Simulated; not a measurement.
# Sc_Mg (−1) in a 54-atom cell of MgO (Fm-3m), part 2 of 2

Wanted: the geometry of Sc_Mg at charge −1 in MgO (Fm-3m), and the states that it brings. We take a cell of 54 host atoms with 1 Mg taken out and 1 Sc put in.

Plane-wave PAW DFT, r2SCAN; relaxation and single points of a defect supercell at fixed charge in a uniform background.

So far: The starting structure; Geometry, r2SCAN.

## 3. Single point

Level of this step: plane-wave PAW DFT, r2SCAN; single point of a charged defect supercell on the structure relaxed with r2SCAN; PAW set soft_1.

The relaxed structure is kept and the sampling changed to a 2×2×2 shifted mesh. This run also reports how far each state near the gap is spread, and the spin density at the nuclei.

The sampling is now a 2×2×2 shifted mesh.

File qm1_M2.point/input.yaml:

```yaml
crystal:
  checkpoint: "../qm1_M2.relax.run"
  host: checkpoint
total_charge: -1
basis:
  ecutwfc: 500
  xc_grid: 2
hamiltonian:
  xc: r2scan
  pseudopotentials: { kind: paw, paw: { folder: soft_1 } }
kpoints:
  mp_grid: { grid: [2, 2, 2], shift: [0.5, 0.5, 0.5] }
magnetization:
  spin_polarized: true
  initial_magnetization: 2
  spin_locking: { lock_magnetization: hard }
scf:
  occupations: { method: fermi_dirac, width: 0.01 }
  max_iter: 60
output:
  forces: true
  eigenvalues: true
  charged_corrections:
    epsilon: 3.24
    static_epsilon: 10.37
    defect_position: [0.666667, 0.666667, 0.333333]
  eigenstates: { localisation: true }
  populations: true
  efg: {}
  band_densities: [{ bands: [v1, v1] }, { bands: [c1, c1] }]
  write_density: true
  write_potential: true
  volumetric_format: npy
  elf: true
checkpoint:
  read: "../qm1_M2.relax.run"
  write: "../qm1_M2.point.run"
  compress: false
  write_wavefunctions: false
  write_every: 100000
```

Launch:

```sh
dft run input.yaml --threads 4 --pin off --max-ram 7536MiB --backend cpu --events-out ev --progress --plain --runs-dir out
```

Numbers of over 12 decimals in the logs are rounded to 6 here.

What it wrote:

```text
[...]
crystal.checkpoint: the structure is that of <dir>, a `relax` run, at its step 8: its result, under r2scan at a charge of -1 e; 54 atoms read, 1 with a starting moment; crystal.structure_sha256 for this input is
[...]
Crystal: 54 atoms, lattice volume = 502.776 Å³
Basis set: ecut = 500 eV, 12675 PW (Γ), exchange–correlation on 144×144×144 points (8 copies of the dense FFT grid, shifted against one another)
Bands: 272, of which v1, the nominal top of the filled ones, is band 217 counted from 1 (216 counted from 0)
Symmetry: 1 space group operations
[...]
k-points: 4 of 8 (time reversal used)
[...]
Stability of the state it starts from, as read at its close in the collinear treatment: not read, because the mixer in use, unlike msr1, does not test its closes by its own steps (another_mixer); its run was given moments
Starting moments: Σ|m| = 2 μB on 1 of 54 sites; this step starts from the density that it was given
[...]
SCF iter  31: F=—  HF=-67652.772392 eV  |F-HF|=—  |Δ(HF+E_count)|=   2.73e-3  Δρ=6.96e-4 (↑6.96e-4 ↓4.84e-4)  dr2=3.47e-3  dr2_τ=1.55e-5  dr2_m=1.45e-4  M=2.000 μB ∫|m|=2.031 μB  ethr=3.30e-8  ⟨swp⟩=8.4  Hψ=14702  notcnv=0
[...]
iteration 31: the SCF's residuals had fallen too slowly under its mixing. It goes on by minimising its free energy, and can end on another state than longer mixing would; [...]
SCF iter  32: F=—  HF=-67652.774461 eV  |F-HF|=—  |Δ(HF+E_count)|=   2.07e-3  Δρ=2.87e-4 (↑2.87e-4 ↓1.17e-4)  dr2=8.21e-4  dr2_τ=9.97e-6  dr2_m=8.70e-5  M=2.000 μB ∫|m|=2.032 μB  ethr=3.30e-8  ⟨swp⟩=7.0  Hψ=14107  notcnv=0
[...]
SCF iter  40: F=-67652.775321 eV  HF=-67652.775321 eV  |F-HF|=2.31e-9  |Δ(HF+E_count)|=    0.00e0  Δρ=7.50e-7 (↑7.50e-7 ↓6.53e-7)  dr2=5.14e-9  dr2_τ=1.63e-10  dr2_m=5.88e-10  M=2.000 μB ∫|m|=2.036 μB  ethr=1.18e-12  ⟨swp⟩=5.1  Hψ=13222  notcnv=0
SCF 1 converged in 40 iterations: F = -67652.775321 eV  dr2 = 5.14e-9
[...]
SCF iter   3: F=—  HF=-67652.775476 eV  |F-HF|=—  |Δ(HF+E_count)|=   3.85e-2  Δρ=4.88e-4 (↑4.88e-4 ↓1.02e-4)  dr2=3.68e-3  dr2_τ=3.12e-5  dr2_m=2.91e-4  M=2.000 μB ∫|m|=2.036 μB  ethr=2.30e-7  ⟨swp⟩=1.6  Hψ=6472  notcnv=0
an SCF along what the orbitals of the run's state read of its open shells (or to have them read: on a GPU, or by another smearing), with the run's symmetry operations kept, reached no lower state that the run goes on to. This is no proof of a minimum
at 11 of the mixer's solves, the last at iteration 30, it left a direction of its history that read negative out of its fit and stepped the other way along it
SCF converged after 40 iterations
Stability not told: the lowest value that the SCF's own minimisation read on its close, 7.9e-2 (residual 4.4e-3), is positive but too near zero to vouch for directions that it does not look along, and a probe of this close did not settle it: no lower mode is [...]
Magnetization: 2.0000 μB (218.0000 up, 216.0000 down)
Absolute magnetization: 2.0322 μB (∫|ρ↑−ρ↓|, with the PAW one-centre terms)
[...]
Per-site moments (μB) at R_I (Å): [(0.0035783, 0.832925), (0.00906706, 0.860304), (0.00461833, 0.866251), [... 51 left out ...]
Free energy (F): -67652.775321 eV
[...]
Internal energy: -67652.770569 eV  (E = F + TS)
E sigma→0 (E₀):  -67652.772945 eV
Entropy (-TS):   -0.004751 eV (-0.088 meV/atom)
Fermi energy:    14.475317 (↑ 14.898301, ↓ 10.954896) eV
[...]
--- Forces (eV/Å), atoms counted from 1 ---
  atom   1  Mg    -0.01061938     0.00404404    -0.10344246
  atom   2  O     -0.01401242     0.00952635    -0.00526408
  [... 12 atoms left out ...]
  atom  15  Mg    -0.00379191    -0.11937849    -0.09165417
  [... 12 atoms left out ...]
  atom  28  O      0.03970873    -0.01310851    -0.41638464
  [... 3 atoms left out ...]
  atom  32  O     -0.02093530    -0.26611850    -0.01483075
  atom  33  Mg     0.00079235     0.12005805     0.09286595
  atom  34  O      0.45852730     0.02324907    -0.03339267
  [... 9 atoms left out ...]
  atom  44  O     -0.46120397    -0.02246266     0.03255827
  [... 1 atom left out ...]
  atom  46  O      0.02024295     0.26694878     0.01544793
  atom  47  Mg    -0.00930831    -0.13018200     0.10491267
  [... 2 atoms left out ...]
  atom  50  O     -0.04020097     0.01211851     0.41341026
  atom  51  Sc     0.00116807     0.00212436     0.00309442
  [... 3 atoms left out ...]
  max |Σ_I F_I| component: 3.17e-2 eV/Å
--- PAW observables at the nuclei: V_zz in 10²¹ V/m², potentials from the cell's mean, atoms counted from 1 ---
  [... 28 lines on atoms farther from the defect left out ...]
  atom  15  Mg V_zz =    -0.182783   η = 0.4827   by run symmetry: allowed
            electrostatic potential = -1105.834349 V   contact ρ = 7811.852971 e/Å³   contact ρ_s (e/Å³): all electrons +0.370449, valence +0.363207
  [... 24 lines on atoms farther from the defect left out ...]
  atom  28  O  V_zz =    +1.200306   η = 0.5981   by run symmetry: allowed
[...]
atom  32  O  V_zz =    +1.362886   η = 0.4395   by run symmetry: allowed
[...]
atom  33  Mg V_zz =    -0.182352   η = 0.4928   by run symmetry: allowed
[...]
atom  34  O  V_zz =    -1.697329   η = 0.2219   by run symmetry: allowed
[...]
atom  44  O  V_zz =    -1.698411   η = 0.2211   by run symmetry: allowed
[...]
atom  46  O  V_zz =    +1.362231   η = 0.4393   by run symmetry: allowed
[...]
atom  47  Mg V_zz =    -0.208049   η = 0.0792   by run symmetry: allowed
[...]
atom  50  O  V_zz =    +1.197854   η = 0.5978   by run symmetry: allowed
[...]
atom  51  Sc V_zz =    +1.948276   η = 0.7443   by run symmetry: allowed
[...]
--- Charged-cell corrections in eV (Makov–Payne, q = -1.000 e, ε = 3.240 of the electrons, 10.370 with the ions) ---
[...]
E_corr1          = +0.807157  (monopole, q²α_M/2εL)
  F Makov-Payne    = n/a  (the rows are of the electrons' constant alone; dft place-levels tells what screens the charge)
[...]
--- Band table (eV; the first three rows and the last of 8) ---
[...]
[... further k-points left out ...]
--- Löwdin populations: 54 sites ---
  site symbol       q [e]    m [muB]
     0     Mg      8.4528     0.0157
     1      O      7.4362     0.0117
  [... 12 atoms left out ...]
    14     Mg      8.4464     0.0174
  [... 12 atoms left out ...]
    27      O      7.3229     0.0265
  [... 3 atoms left out ...]
    31      O      7.3226     0.0242
    32     Mg      8.4463     0.0174
    33      O      7.2920     0.0067
  [... 9 atoms left out ...]
    43      O      7.2919     0.0067
  [... 1 atom left out ...]
    45      O      7.3226     0.0242
    46     Mg      8.4458     0.0170
  [... 2 atoms left out ...]
    49      O      7.3230     0.0265
    50     Sc     10.5455     1.0981
  [... 3 atoms left out ...]
  spilling = 0.008593 (of n_electrons = 434.000000)
--- Band densities, each state counted as filled ---
  window                                       electrons  max residual (eV)  cut levels
  bands: [v1, v1]                    1.000000 + 1.000000             2.3e-5           0
  bands: [c1, c1]                    1.000000 + 1.000000             9.5e-5           0
```

The job ended after 41 min (4 threads of Arm Neoverse V1, shared host; peak memory 5.8 GiB).

In the SCF lines HF is the Harris–Foulkes energy and dr2 the Hartree energy of the density residual, in eV; the loop may stop once dr2 is under the threshold and the program's other checks hold. Hψ counts applications of the Hamiltonian.

Under r2SCAN at a 2×2×2 shifted mesh the largest force component on this structure is 0.46 eV/Å, so it isn't at rest in these settings.

States next to the filling edge at the first k-point, on the run's own zero (eigenstates.tsv). The participation number counts the atoms that a state is spread over, of 54; bands count from 0.

```csv
spin,band,energy (eV),occupation,participation,largest share on,share
down,210,7.375,1.00,16.8,O10,0.11
down,211,7.452,1.00,26.6,O50,0.07
down,212,7.511,1.00,30.2,O8,0.04
down,213,7.518,1.00,27.6,O28,0.06
down,214,7.832,1.00,29.6,O50,0.04
down,215,7.842,1.00,27.2,O50,0.06
down,216,14.065,0.00,53.5,O6,0.02
down,217,15.539,0.00,2.6,Sc51,0.61
down,218,15.693,0.00,2.7,Sc51,0.60
down,219,15.988,0.00,43.7,Sc51,0.08
down,220,16.148,0.00,4.0,Sc51,0.49
up,212,7.478,1.00,30.4,O26,0.04
up,213,7.483,1.00,28.8,O42,0.05
up,214,7.803,1.00,29.6,O34,0.04
up,215,7.810,1.00,27.8,O50,0.06
up,216,13.955,1.00,53.8,O26,0.02
up,217,14.189,1.00,2.2,Sc51,0.67
up,218,14.909,0.26,2.3,Sc51,0.65
up,219,15.054,0.00,2.4,Sc51,0.64
up,220,15.896,0.00,53.2,O20,0.02
up,221,16.530,0.00,49.4,O6,0.05
up,222,16.646,0.00,50.0,O8,0.04
```

Valence electrons by atom (Löwdin), nearest atoms first, with the excess over far atoms of the same element, which can also hold differences between inequivalent host sites (the log counts sites from 0):

```csv
atom,distance from the centre (Å),electrons,excess
Sc51,0.00,10.546,-
O34,2.12,7.292,-0.144
O44,2.13,7.292,-0.144
O46,2.20,7.323,-0.113
O28,2.21,7.323,-0.113
O50,2.21,7.323,-0.113
O32,2.21,7.323,-0.113
Mg15,2.98,8.446,-0.009
```

The largest moments in the atoms' spheres: Sc51 0.60, O28 0.03, O50 0.03, O32 0.02, O46 0.02, O40 0.01 μB.

Isotropic hyperfine couplings from the contact spin densities (Fermi contact term with core polarisation, no dipolar part), the largest:

```csv
atom,isotope,distance from the centre (Å),contact spin density (e/Å³),A (MHz)
O52,17O,3.64,0.793,-35.6
O26,17O,3.64,0.793,-35.6
O12,17O,4.70,0.783,-35.2
O18,17O,4.69,0.783,-35.2
O20,17O,3.64,0.762,-34.2
O40,17O,3.65,0.761,-34.2
O30,17O,3.64,0.760,-34.1
O54,17O,3.65,0.760,-34.1
O6,17O,6.31,0.757,-34.0
O16,17O,3.64,0.751,-33.7
```

Spin density in the ac plane at fractional y = 0.667, through the centre, with atoms of Mg and Sc within 0.45 Å of it.

Ten even steps from '0' (0.00 e/Å³) to '9' (0.54 e/Å³), each cell a mean:
```
0000000000000000000000000
0000000000000000000000000
0000000000000000000000000
0000000000000000000000000
0000000000000000000000000
0000000000000000000000000
0000000000000000000000000
0000000000000000000000000
0000000000000000000000000
0000000000000000000000000
0000000000000000000000000
0000000000000000000000000
0000000000000000000000000
0000000000000001000000000
0000000000000134333100000
0000000000000259999410000
0000000000000137676410000
0000000000000011012110000
0000000000000000000000000
0000000000000000000000000
0000000000000000000000000
0000000000000000000000000
0000000000000000000000000
0000000000000000000000000
```
Columns run along a (8.9 Å), rows up along c (8.9 Å). Atoms in or near the plane, at fractional coordinates: Mg at (0.00, 0.00), Mg at (0.00, 0.33), Mg at (0.00, 0.67), Mg at (0.33, 0.00), Mg at (0.33, 0.33), Mg at (0.33, 0.67), Mg at (0.67, 0.00), Sc at (0.67, 0.33), Mg at (0.67, 0.67).

Electrostatic potential energy in the ac plane at fractional y = 0.667, through the centre, with atoms of Mg and Sc within 0.45 Å of it. With pseudopotentials it is smooth inside the atoms' cores, unlike the true potential.

Ten even steps from '_' (-75 eV) to '@' (12 eV), each cell a mean:
```
__..**@@@@@@%%++____++%%@@@@@@**..__--%%@@@@@@%%--
++==##@@@@@@@@%%**==**%%@@@@@@@@##==++%%@@@@@@@@%%
@@%%%%@@@@@@@@@@@@%%%%@@@@@@@@@@@@%%%%@@@@@@@@@@@@
@@@@@@@@@@@@@@@@@@@@@@@@@@@@@@@@@@@@@@@@@@@@@@@@@@
@@@@@@@@@@@@@@@@@@@@@@@@@@@@@@@@@@@@@@@@@@@@@@@@@@
%%@@@@@@@@@@######@@@@@@@@@@%%####%%@@@@@@@@@@####
--##@@@@@@@@++::::**@@@@@@@@##--..==%%@@@@@@%%++::
__--%%@@@@@@**..__..##@@@@@@%%--____==%%@@@@%%++__
__..**@@@@@@%%==____++@@@@@@@@**::__::##@@@@@@%%--
++++##@@@@@@@@%%**++**@@@@@@@@@@##++++%%@@@@@@@@%%
@@%%@@@@@@@@@@@@@@%%%%@@@@@@@@@@@@@@%%@@@@@@@@@@@@
@@@@@@@@@@@@@@@@@@@@@@@@@@@@@@@@@@@@@@@@@@@@@@@@@@
@@@@@@@@@@@@@@@@@@@@@@@@@@@@@@%%@@@@@@@@@@@@@@@@@@
%%@@@@@@@@@@%%##%%@@@@@@@@@@##**##%%@@@@@@@@@@####
--##@@@@@@@@**::::**@@@@@@@@##====++%%@@@@@@%%++..
__--%%@@@@@@**..__..##@@@@@@##==----++%%@@@@%%++__
__..**@@@@@@%%==____++%%@@@@@@**==--==##@@@@@@%%--
++++##@@@@@@@@%%**==**%%@@@@@@%%**++++##@@@@@@@@%%
@@%%@@@@@@@@@@@@@@%%%%@@@@@@@@@@@@%%%%%%@@@@@@@@@@
@@@@@@@@@@@@@@@@@@@@@@@@@@@@@@@@@@@@@@@@@@@@@@@@@@
@@@@@@@@@@@@@@@@@@@@@@@@@@@@@@@@@@@@@@@@@@@@@@@@@@
%%@@@@@@@@@@%%####@@@@@@@@@@%%####%%@@@@@@@@@@####
--##@@@@@@@@**::::**@@@@@@@@##--::++%%@@@@@@%%++::
__--%%@@@@@@**..__..##@@@@@@%%::____++@@@@@@@@++__
```
Columns run along a (8.9 Å; values clipped at the 3rd and 97th percentile), rows up along c (8.9 Å). Atoms in or near the plane, at fractional coordinates: Mg at (0.00, 0.00), Mg at (0.00, 0.33), Mg at (0.00, 0.67), Mg at (0.33, 0.00), Mg at (0.33, 0.33), Mg at (0.33, 0.67), Mg at (0.67, 0.00), Sc at (0.67, 0.33), Mg at (0.67, 0.67).

Valence density in the ac plane at fractional y = 0.667, through the centre, with atoms of Mg and Sc within 0.45 Å of it. It is the smooth field of the valence electrons, not physical close to the nuclei.

Ten steps, logarithmic in the rise over the least value, from '0' (0 e/Å³) to '9' (25 e/Å³), each cell a mean:
```
9830000588400003896100016
5520000045300000354000001
0000000000000000000000000
0000000000000000000000000
0000000000000000000000000
1000001320000002200000012
6200004774000016761000057
9710003898200006995000059
9830000588400003797100016
5520000035200000254000001
0000000000000000000000000
0000000000000000000000000
0000000000000011000000000
1000001210000024320000012
6200003774000136653000057
9710003898200136775200059
9830000588400014676310016
4520000045300001455300001
0000000000000000022100000
0000000000000000000000000
0000000000000000000000000
1000001210000002200000012
6200003774000016751000047
9710003898200017995000059
```
Columns run along a (8.9 Å), rows up along c (8.9 Å). Atoms in or near the plane, at fractional coordinates: Mg at (0.00, 0.00), Mg at (0.00, 0.33), Mg at (0.00, 0.67), Mg at (0.33, 0.00), Mg at (0.33, 0.33), Mg at (0.33, 0.67), Mg at (0.67, 0.00), Sc at (0.67, 0.33), Mg at (0.67, 0.67).

From the caveats of place-levels on the r2SCAN run of this state at a 2×2×2 shifted mesh, each cut to its opening words:

- charge −1 (2 μB): how wide its charge is, is not read beside other atoms or cores, and a band state would take no correction
- charge −1 (2 μB): a band-filling correction moves a carrier to the host's band edge, which changes its energy by -1.282 eV
- charge −1 (2 μB): its alignment with the host at atomic sites is doubtful: the cell is too small to show whether the defect's potential has decayed: take a larger one
- charge −1 (2 μB): the host's ions (past the first shell or, of a walk that freed a part, those that it held) aren't shown at rest: they stand up to 0.028 Å off their sites, 0.43 [...]
- charge −1 (2 μB): its moments are held at its close (magnetization.spin_locking), by a field of 0.417 eV a Bohr magneton, and its energy and levels are of the state that this [...]
- charge −1 (2 μB): flagged: stability check not made

## 4. Summary of results

```json
{
 "charge": "−1",
 "total moment": "2.00 μB, locked in the input",
 "energy gained in the first finished relaxation of this state as set up": "1.17 eV, from the randomly displaced start",
 "largest displacement from the ideal sites": "0.10 Å",
 "neighbours of Sc51": "O 2.13, O 2.13, O 2.21, O 2.21, O 2.21, O 2.21 Å",
 "move of Sc51 off its site": "0.00 Å",
 "states at the filling edge": "filled in part"
}
```

At charge −1 the cell relaxes by 1.17 eV from its start (a figure that depends in part on that start) in its first finished relaxation; after the last one (r2SCAN) atoms stand up to 0.10 Å from the ideal sites. place-levels (r2SCAN) holds charge −1 at 2 μB (lowest) and 0 μB (0.41 eV over the lowest), and puts (0/−1) at 5.68 eV (with band filling) above the valence top, with a gap of 5.68 eV. The energy fell by 1.171 eV from the randomly displaced start; against the sites as typed, O50 ends farthest off, by 0.10 Å, once the mean shift is taken out. Against a neutral run at the same places, place-levels reads the difference in charge as wide (2.23 Å where it is widest against the cell, wide from 1.26 Å); the carrier so read can be that of either run. Under r2SCAN at a 2×2×2 shifted mesh, some levels at the filling edge are filled in part, under a smearing of 0.01 eV. Under r2SCAN at a 2×2×2 shifted mesh, the place-levels run that reads this state adds a band-filling term of -1.28 eV, which it does where it finds carriers beyond a band edge of the host. Keep in mind: the images are only 8.9 Å apart; r2SCAN makes the gap too small and tends to spread out bound carriers; force components of up to 0.46 eV/Å remain in a run at the final settings.

[Logs are printed without paths, hosts, clocks, repeated set-up lines and the standing remarks that a program may print on its own settings, such as how far it seeks lower states.]

[Hosts, paths, dates, database ids (printed as entryN), source tags and the programs' standing remarks are cut or masked in the printed files.]

[A defect's name tells the site on which it was built; relaxed atoms can leave that site.]

[For some hosts the program warned that the k-mesh of the response run may be too coarse for force constants and the static dielectric constant; such warnings are not shown here.]
